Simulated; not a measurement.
# Cu_i (6-fold void) in CuRhO2 (R-3m), charge −1, part 3 of 3

Aim: the structure, spin and electronic states of Cu_i (6-fold void) in CuRhO2 (R-3m) with charge −1. The model is a cell of 24 host atoms with 1 Cu put in.

Plane-wave PAW DFT, PBEsol; relaxation and single points of a defect supercell at fixed charge in a uniform background.

So far. Step 3 (Levels and charges at this geometry): Under PBEsol at the first k-point of a 2×2×2 shifted mesh, the highest filled state is spread over 10 of 25 atoms, and the lowest empty one, 0.49 eV above it, is spread over 18 of 25 atoms.

## Step 7: Single point

Level of this step: plane-wave PAW DFT, PBEsol; single point of a charged defect supercell on the structure relaxed with PBEsol; PAW set soft_1.

The energy is taken again at a 2×2×2 shifted mesh, on the same structure.

File qm1.s5/input.yaml:

```yaml
crystal:
  checkpoint: "../qm1.relax.run"
  host: checkpoint
total_charge: -1
basis:
  ecutwfc: 420
  xc_grid: 2
hamiltonian:
  xc: pbesol
  pseudopotentials: { kind: paw, paw: { folder: soft_1 }, xc_functional: pbe }
kpoints:
  mp_grid: { grid: [2, 2, 2], shift: [0.5, 0.5, 0.5] }
scf:
  occupations: { method: fermi_dirac, width: 0.01 }
  max_iter: 100
  convergence: { dr2_threshold: 0.001 }
output:
  forces: true
  eigenvalues: true
  charged_corrections:
    epsilon: [12.56, 12.56, 11.17]
    static_epsilon: [14.32, 14.32, 11.77]
    defect_position: [0.860123, 0.573415, 0.839261]
checkpoint:
  write: "../qm1.s5.run"
  compress: false
  write_wavefunctions: false
  write_every: 100000
```

Command:

```console
> dft run input.yaml --threads 8 --pin off --max-ram 15073MiB --backend cpu --events-out ev --progress --plain --runs-dir out
```

Numbers of over 12 decimals in the logs are rounded to 6 here.

The program printed:

```text
[...]
Crystal: 25 atoms, lattice volume = 276.439 Å³
Basis set: ecut = 420 eV, 5395 PW (Γ), exchange–correlation on 90×128×80 points (8 copies of the dense FFT grid, shifted against one another)
Bands: 185, of which v1, the nominal top of the filled ones, is band 154 counted from 1 (153 counted from 0)
Symmetry: 1 space group operations
[...]
k-points: 4 of 8 (time reversal used)
[...]
SCF iter   1: F=—  HF=-90870.084641 eV  |F-HF|=—  |Δ(HF+E_count)|=         —  Δρ=1.66e-1  dr2=1.96e2  ethr=3.10e-3  ⟨swp⟩=5.0  Hψ=2276  notcnv=0  defer=22
[...]
SCF iter  10: F=-90851.962743 eV  HF=-90851.962999 eV  |F-HF|=2.56e-4  |Δ(HF+E_count)|=   5.04e-4  Δρ=2.90e-4  dr2=3.41e-4  ethr=3.25e-7  ⟨swp⟩=10.0  Hψ=3101  notcnv=0
SCF 1 converged in 10 iterations: F = -90851.962743 eV  dr2 = 3.41e-4
[...]
SCF converged after 10 iterations
Free energy (F): -90851.962743 eV
[...]
Internal energy: -90851.962593 eV  (E = F + TS)
E sigma→0 (E₀):  -90851.962668 eV
Entropy (-TS):   -0.000150 eV (-0.006 meV/atom)
Fermi energy:    14.403701 eV
[...]
--- Forces (eV/Å), atoms counted from 1 ---
  atom   1  Cu    -0.02289925     0.00800930     0.02790757
  atom   2  Rh    -0.00575140     0.09423344    -0.01090518
  [... 2 atoms left out ...]
  atom   5  Cu     0.01942788    -0.09459691     0.04105782
  atom   6  Rh    -0.03444437    -0.01563052    -0.09001708
  atom   7  O     -0.05119436    -0.10665942     0.02904448
  [... 1 atom left out ...]
  atom   9  Cu     0.03084767     0.00373241    -0.00914104
  [... 1 atom left out ...]
  atom  11  O     -0.00437473    -0.01747678     0.02045819
  [... 6 atoms left out ...]
  atom  18  Rh    -0.06724012    -0.16126382     0.02829758
  [... 2 atoms left out ...]
  atom  21  Cu    -0.04285778     0.18932727     0.00167051
  atom  22  Rh     0.04879985     0.05632747    -0.13411823
  atom  23  O     -0.01052388    -0.01008169     0.09260116
  [... 1 atom left out ...]
  atom  25  Cu     0.00653015     0.02988004    -0.11881129
  max |Σ_I F_I| component: 7.76e-3 eV/Å
[...]
--- Band table (eV) ---
[...]
[... further k-points left out ...]
```

It took 2.6 s on 8 threads of AMD EPYC 9B45 (Zen 5), shared host; peak memory 1.3 GiB.

Under PBEsol at a 2×2×2 shifted mesh the largest force component on this structure is 0.21 eV/Å, so it isn't at rest in these settings. Filled and empty levels lie 0.13 eV apart.

## Step 8: A series in density cutoff ratio

qm1.s2/input.yaml, as its differences from qm1.s5/input.yaml of step 7:

```diff
@@ -7,2 +7,3 @@
   xc_grid: 2
+  ecutrho_ratio: 6
 hamiltonian:
@@ -15,3 +16,2 @@
   max_iter: 100
-  convergence: { dr2_threshold: 0.001 }
 output:
@@ -24,3 +24,3 @@
 checkpoint:
-  write: "../qm1.s5.run"
+  write: "../qm1.s2.run"
   compress: false
```

Single points on the same structure, on AMD EPYC 9B45 (Zen 5), shared host:

```
setting  threads  energy less the last (eV)  largest force (eV/Å)  SCF cycles   time  peak memory (GiB)
      6        8                    -0.0002                 0.210          15  6.3 s                1.4
      9        8                     0.0000                 0.210          15  3.1 s                1.5
```

From the caveats of place-levels on the PBEsol run of this state at a 2×2×2 shifted mesh, each cut to its opening words:

- charge −1: it parts from the run at its places by a charge that spreads by about 2.4 Å along one vector (1 Å or more is wide), by its potential at epsilon [12.56, 12.56, [...]
- charge −1: a band-filling correction moves a carrier to the host's band edge, which changes its energy by -0.324 eV
- charge −1: its alignment with the host at atomic sites is doubtful: the mean over the far sites moves by +0.0999 eV from their farther parts to their nearer, more than [...]
- charge −1: the far atoms show a dipole or second moment of the defect's charge, for which the correction takes or leaves out 1.926 eV: further moments aren't read, and [...]

## Step 9: Summary of results

| Property | Result |
| --- | --- |
| charge | −1 |
| total moment | none, the run has no spin polarisation |
| energy gained in the first finished relaxation of this state as set up | 3.73 eV, from the start as set up |
| largest displacement from the places given at the start | 1.07 Å |
| neighbours of Cu25 | O 2.06, Cu 2.27, Cu 2.30, O 2.35, Cu 2.52, Rh 2.55 Å |
| highest filled state at the first k-point | spread over 10 of 25 atoms |
| lowest empty state at the first k-point | 0.49 eV above it, spread over 18 of 25 atoms |

What this shows: At charge −1 the cell relaxes by 3.73 eV from its start (a figure that depends in part on that start) in its first finished relaxation; after the last one (PBEsol) atoms stand up to 1.07 Å from the places given at the start; at the first k-point the highest filled state is spread over 10 of 25 atoms and the lowest empty one lies 0.49 eV above it. place-levels (PBEsol) holds charge −1 at 0 μB (lowest) and 2 μB (0.08 eV over the lowest), and puts (0/−1) at 0.74 eV (with band filling) (no change of the lowest state) above the valence top, with a gap of 0.65 eV. The energy fell by 3.733 eV from the randomly displaced start; against the sites as typed, Cu25 ends farthest off, by 1.07 Å, once the mean shift is taken out. Cu25 ends 1.07 Å from where it was put, so the defect's name tells the start alone. Under PBEsol at a 2×2×2 shifted mesh the largest force component on this structure is 0.21 eV/Å, so it isn't at rest in these settings. Against a neutral run at the same places, place-levels reads the difference in charge as wide (2.38 Å where it is widest against the cell, wide from 0.98 Å); the carrier so read can be that of either run. Under PBEsol at a 2×2×2 shifted mesh, the place-levels run that reads this state adds a band-filling term of -0.32 eV, which it does where it finds carriers beyond a band edge of the host. Under PBEsol at a 2×2×2 shifted mesh the largest force component on this structure is 0.22 eV/Å, so it isn't at rest in these settings. Under PBEsol at a 2×2×2 shifted mesh, the place-levels run that reads this state adds a band-filling term of -0.38 eV, which it does where it finds carriers beyond a band edge of the host. Limits: the images are only 5.9 Å apart; PBEsol makes the gap too small and tends to spread out bound carriers; spin–orbit coupling, which can matter with heavy atoms, is left out; force components of up to 0.21 eV/Å remain in a run at the final settings.

[Logs are printed without paths, hosts, clocks, repeated set-up lines and the standing remarks that a program may print on its own settings, such as how far it seeks lower states.]

[Hosts, paths, dates, database ids (printed as entryN), source tags and the programs' standing remarks are cut or masked in the printed files.]

[A defect's name tells the site on which it was built; relaxed atoms can leave that site.]

[For some hosts the program warned that the k-mesh of the response run may be too coarse for force constants and the static dielectric constant; such warnings are not shown here.]
